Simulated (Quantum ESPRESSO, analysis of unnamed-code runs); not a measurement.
# LiCl (Fm-3m):V_Cl, the line between charges +1/0 (Quantum ESPRESSO), part 2 of 2

How strongly does a change of charge (+1/0) at V_Cl couple to the lattice of LiCl (Fm-3m)? Model: a cell of 54 host atoms with 1 Cl taken out.

Quantum ESPRESSO 7.5; Quantum ESPRESSO plane-wave DFT, PBE, JTH 2.0 PBE potentials; two charge states of a defect supercell and the line between their minima.

So far: Starting point; Relaxation at charge +1; Relaxation at charge 0.

## Step 3: Relaxation at charge 0 (continued)

Level of this step: Quantum ESPRESSO plane-wave DFT, PBE, JTH 2.0 PBE potentials; relaxation of all atoms of a defect supercell at fixed charge in a uniform background (Quantum ESPRESSO).

Relaxation path:

```tsv
step	energy less that of the first step (eV)
0	0.0000
1	-0.0058
2	-0.0116
3	-0.0191
4	-0.0280
5	-0.0360
6	-0.0381
7	-0.0386
8	-0.0392
9	-0.0402
10	-0.0412
11	-0.0417
12	-0.0419
13	-0.0420
14	-0.0423
```

The atoms that moved most (Å):

```tsv
atom	dx	dy	dz	length
Cl31	0.029	0.057	-0.006	0.065
Cl16	-0.041	-0.012	0.016	0.046
Cl45	-0.023	-0.026	-0.020	0.040
Cl22	0.034	-0.013	0.013	0.038
Cl43	0.016	-0.006	-0.034	0.037
Cl26	-0.016	0.031	-0.013	0.037
Cl14	0.008	-0.029	0.019	0.036
Cl6	0.015	0.016	-0.023	0.032
```

Levels next to the filling edge at the end (bands from 1, the run's own zero):

```tsv
spin	band	energy (eV)	filled by count
up	128	1.313	yes
up	129	1.478	yes
up	130	1.479	yes
up	131	1.479	yes
up	132	5.493	yes
up	133	7.902	no
up	134	8.459	no
up	135	8.460	no
up	136	8.460	no
up	137	8.507	no
down	127	1.315	yes
down	128	1.316	yes
down	129	1.481	yes
down	130	1.481	yes
down	131	1.482	yes
down	132	6.357	no
down	133	7.925	no
down	134	8.495	no
down	135	8.496	no
down	136	8.496	no
```

First to last step the energy falls by 0.042 eV; the largest move, 0.06 Å, is that of Cl31.

## Step 4: Single points along the line

The straight line between the two minima reduces the change of structure to one coordinate; points past both ends test how harmonic the wells are.

R(λ) = R₀ + λ (R₁ − R₀), centre of mass held: λ = 0 is the minimum of charge 0, λ = 1 that of charge +1. One of the runs, charge +1 at λ = 0:

pw.in

```
&CONTROL
  calculation = 'scf'
  prefix = 'pwscf'
  outdir = './tmp'
  pseudo_dir = './pseudo'
  tprnfor = .true.
  disk_io = 'low'
/
&SYSTEM
  ibrav = 0
  nat = 53
  ntyp = 2
  ecutwfc = 36
  ecutrho = 216
  nbnd = 139
  occupations = 'smearing'
  smearing = 'fd'
  degauss = 0.00073499
  tot_charge = 1
  nosym = .true.
/
&ELECTRONS
  conv_thr = 5d-08
  electron_maxstep = 100
  mixing_beta = 0.5
  startingpot = 'file'
  startingwfc = 'file'
/
ATOMIC_SPECIES
Li     6.9400 Li.GGA_PBE-JTH.UPF
Cl    35.4500 Cl.GGA_PBE-JTH.UPF
CELL_PARAMETERS angstrom
   0.0000000000    7.7150124593    7.7150124593
   7.7150124593    0.0000000000    7.7150124593
   7.7150124593    7.7150124593    0.0000000000
ATOMIC_POSITIONS crystal
Li    -0.0002259602    0.0006931801   -0.0008196590
Cl     0.1661545112    0.1668443137    0.1663064149
[... 25 atom lines left out ...]
Li     0.3334776895    0.3330281895    0.6668202308
[... 3 atom lines left out ...]
Li     0.3326380848    0.6667274649    0.3338683488
[... 1 atom line left out ...]
Li     0.3334267573    0.6668162000    0.6663260994
[... 9 atom lines left out ...]
Li     0.6659248963    0.3339098472    0.3328940124
[... 1 atom line left out ...]
Li     0.6667449963    0.3336708796    0.6665442965
[... 3 atom lines left out ...]
Li     0.6666382757    0.6668129025    0.3333996351
[... 2 atom lines left out ...]
Cl     0.8329270715    0.8337341443    0.8329558780
K_POINTS gamma
```

The run is started by

```console
$ OMP_NUM_THREADS=1 mpirun -n 4 pw.x -in pw.in > pw.out
```

What it wrote:

```text
[shortened: banners, details of potentials and solvers, and blank lines are left out]
[banner, memory and clock lines left out]
     file Li.GGA_PBE-JTH.UPF: wavefunction(s)  1S 2S 0S 2P 0P renormalized
     file Cl.GGA_PBE-JTH.UPF: wavefunction(s)  3S 0S 3P 0P renormalized
     gamma-point specific algorithms are used
     bravais-lattice index     =            0
     lattice parameter (alat)  =      20.6182  a.u.
     unit-cell volume          =    6197.7848 (a.u.)^3
     number of atoms/cell      =           53
     number of atomic types    =            2
     number of electrons       =       262.00
     number of Kohn-Sham states=          139
     kinetic-energy cutoff     =      36.0000  Ry
     charge density cutoff     =     216.0000  Ry
     scf convergence threshold =      5.0E-08
     mixing beta               =       0.5000
     number of iterations used =            8  plain     mixing
     Exchange-correlation= SLA PW PBX PBC
[...]
Checking if some PAW data can be deallocated...
     Self-consistent Calculation
     iteration #  1     ecut=    36.00 Ry     beta= 0.50
[...]
total energy              =   -2475.05627289 Ry
     estimated scf accuracy    <      12.94215736 Ry
     iteration #  2     ecut=    36.00 Ry     beta= 0.50
[...]
total energy              =   -2476.00593775 Ry
     estimated scf accuracy    <       0.00000031 Ry
     iteration # 11     ecut=    36.00 Ry     beta= 0.50
[...]
k = 0.0000 0.0000 0.0000 ( 11210 PWs)   bands (ev):
   -42.5153 -42.5145 -42.5138 -42.5133 -42.5109 -42.5089 -41.8766 -41.8738
[...]
the Fermi energy is     2.3001 ev
!    total energy              =   -2476.00593781 Ry
[...]
estimated scf accuracy    <       0.00000001 Ry
[...]
convergence has been achieved in  11 iterations
     Forces acting on atoms (cartesian axes, Ry/au):
     atom    1 type  1   force =    -0.00004997    0.00014750   -0.00013718
[...]
Total force =     0.096994     Total SCF correction =     0.000279
```

Energies over each state's relaxed minimum (eV):

```tsv
λ	Q (amu½ Å)	charge +1	charge 0
-0.4	-0.884	1.5586	0.0939
0	0.000	0.8023	0.0000
0.5	1.104	0.2066	0.1390
1	2.209	0.0000	0.5505
1.4	3.092	0.1423	1.0856
```

## Step 5: Configuration-coordinate diagram

Each curve is fitted by a parabola E = ½ Ω² Q² through its minimum; S = relaxation energy / ħΩ.

ΔQ = 2.209 amu½ Å, ΔR = 0.716 Å, modal mass 9.5 amu.

```tsv
state	ħΩ (meV)	relaxation energy (eV)	S	largest miss (meV)
charge +1	37.0	0.802	21.70	14.7
charge 0	30.8	0.550	17.88	5.3
```

## Step 6: Summary of results

```
ΔQ                                 : 2.21 amu½ Å
relaxation energy of charge plus 1 : 0.80 eV
relaxation energy of charge 0      : 0.55 eV
Huang–Rhys factor of charge 0      : 17.9
```

The change of charge moves the atoms by ΔQ = 2.21 amu½ Å, and the cell's lattice takes up 0.80 eV (charge +1) and 0.55 eV (charge 0). From the minimum of charge 0 to that of charge +1 the largest moves are 0.27 to 0.28 Å, by 6 Li atoms, 2.6 Å from the defect's centre. These are differences at fixed charge from uncorrected cell energies; ions beyond the cell can't answer, so in an ionic host they are too small. No level is placed here, since that needs the host's edges and a correction. Limits: one start from small random displacements, which can miss a deeper distorted minimum; one cell of 53 atoms at the zone centre, images 10.9 Å apart; that one point can miss the host's band edges, so a level near an edge may be bound by the sampling alone; PBE makes the gap too small and tends to spread out bound carriers.

[Logs are printed without paths, hosts, clocks, repeated set-up lines and the standing remarks that a program may print on its own settings, such as how far it seeks lower states.]

[Hosts, paths, dates, database ids (printed as entryN), source tags and the programs' standing remarks are cut or masked in the printed files.]
